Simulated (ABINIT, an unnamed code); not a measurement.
Two runs on K2H4Pt (I4/mmm).

```xyz
7
Lattice="-2.8746 2.8746 3.8612 2.8746 -2.8746 3.8612 2.8746 2.8746 -3.8612" Properties=species:S:1:pos:R:3 pbc="T T T"
K     2.8746    0.0000    1.9306
K     0.0000    2.8746    1.9306
H     1.7087   -1.7087    3.8612
H     1.1659    1.1659    0.0000
H    -1.7087    1.7087    3.8612
H     1.7087    1.7087    3.8612
Pt    0.0000    0.0000    0.0000
```

The cell and positions are those that the Materials Project relaxed with its own functionals (PBE, PBE+U or r2SCAN), kept fixed. Spin-orbit coupling is left out unless a run names it.

The first (ABINIT, G0W0 on PBEsol, norm-conserving files, 2×2×2 mesh, 104 bands, screening to 114.3 eV, Godby-Needs plasmon pole) moved the gap on the mesh from 2.61 eV to 4.16 eV.

What gap does the second give (ABINIT, G0W0 on PBEsol, norm-conserving files, 2×2×2 mesh, 227 bands, screening to 176.9 eV, Godby-Needs plasmon pole)?

4.25 eV, that is +0.09 eV from the first. More bands and a higher cutoff deepen the correlation part, unequally for the two edges.

In the G0W0 run levels were corrected at 3 k points alone, so a gap called «on the mesh» is the least over those, and an edge elsewhere would be missed.

The 2×2×2 mesh is coarse for this cell, which bears on the long-range parts of exchange and screening.

Measured cost of this study's runs, whether or not they are used above (ABINIT, PBEsol, K2H4Pt, 7 atoms, cutoff 38 Ha), all on 4 MPI ranks of Intel Xeon Platinum 8488C (Sapphire Rapids), shared host:

| run | k-mesh | bands | screening cutoff | frequencies | wall time |
| --- | --- | --- | --- | --- | --- |
| SCF | 6×6×6 | – | – | – | 1.8 min |
| states at fixed density | 2×2×2 | 249 | – | – | 2.7 min |
| screening | 2×2×2 | 104 | 4.2 Ha | plasmon pole | 29 s |
| G0W0 self-energy | 2×2×2 | 104 | 4.2 Ha | plasmon pole | 15 s |
| screening | 2×2×2 | 227 | 6.5 Ha | plasmon pole | 77 s |
| G0W0 self-energy | 2×2×2 | 227 | 6.5 Ha | plasmon pole | 71 s |

Each time is that of one step. Some steps read the files of earlier runs, which need not all be listed here.

[Paths, hosts, dates, memory and timing lines, banners, echoed tables and standing remarks are left out of the program output.]

[Logs are printed without paths, hosts, clocks, repeated set-up lines and the standing remarks that a program may print on its own settings, such as how far it seeks lower states.]

[Runs of the session that timed out or met a known fault of the program may be left out.]

[Hosts, paths, dates, database ids (printed as entryN), source tags and the programs' standing remarks are cut or masked in the printed files.]

[G0W0 gaps are taken among the corrected bands and points alone; a level outside them can change the order at an edge.]

[Where the unnamed code stands beside ABINIT at settings called matched, ABINIT's density can come from a denser mesh and the files from another edition; pairs whose starting gaps differed by over 0.03 eV were left out, so agreement reads better than it is.]
